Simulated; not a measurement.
# Calculated records

```
! title: ZnCr2S4 (Kalininite): which magnetic order is lowest
! method: PBE with U = 3.5 eV on Cr d; plane-wave spin-polarised DFT, collinear, default PAW files, self-consistent single point (and 2 further levels or steps)
! program: unnamed code
! settings of one run: cutoff 420 eV, 4×4×4 k-mesh, Fermi-Dirac occupations, smearing width 0.1 eV, start orbitals atoms
! cost: 4 runs, 20 min in all on 4 threads of Arm Neoverse V1, shared host (the runs of this entry)
! notes: The run is spin-polarised, with a total moment of 12.00 μB a cell. Functional: PBE with U = 3.5 eV on Cr d. The cell is a database entry; whether it is the phase that this substance takes at low temperature was not checked, so the results belong to this structure alone.
! lowest state found: ferromagnetic (initial ferro ++++)
! largest site moment in that state: 2.91 μB
! net moment a cell in that state: 12 μB
! next state: ferrimagnetic, 29.3 meV a magnetic atom higher
CELL_PARAMETERS angstrom
0.00000 4.99300 4.99300
4.99300 0.00000 4.99300
4.99300 4.99300 0.00000
ATOMIC_POSITIONS crystal
Zn 0.00000 0.00000 0.00000
Zn 0.25000 0.25000 0.25000
Cr 0.62500 0.62500 0.62500
Cr 0.12500 0.62500 0.62500
Cr 0.62500 0.62500 0.12500
Cr 0.62500 0.12500 0.62500
S 0.38420 0.38420 0.38420
S 0.40260 0.86580 0.86580
S 0.38420 0.38420 0.84740
S 0.86580 0.40260 0.86580
S 0.84740 0.38420 0.38420
S 0.86580 0.86580 0.86580
S 0.38420 0.84740 0.38420
S 0.86580 0.86580 0.40260
```

[Logs and program files are shortened in this print: banners, set-up blocks, solver, clock and traceback lines can be left out without a mark of their own.]

[Logs are printed without paths, hosts, clocks, repeated set-up lines and the standing remarks that a program may print on its own settings, such as how far it seeks lower states.]

[Hosts, paths, dates, database ids (printed as entryN), source tags and the programs' standing remarks are cut or masked in the printed files.]

[Where a cell is said to come from a database of computed structures, the database is the Materials Project.]
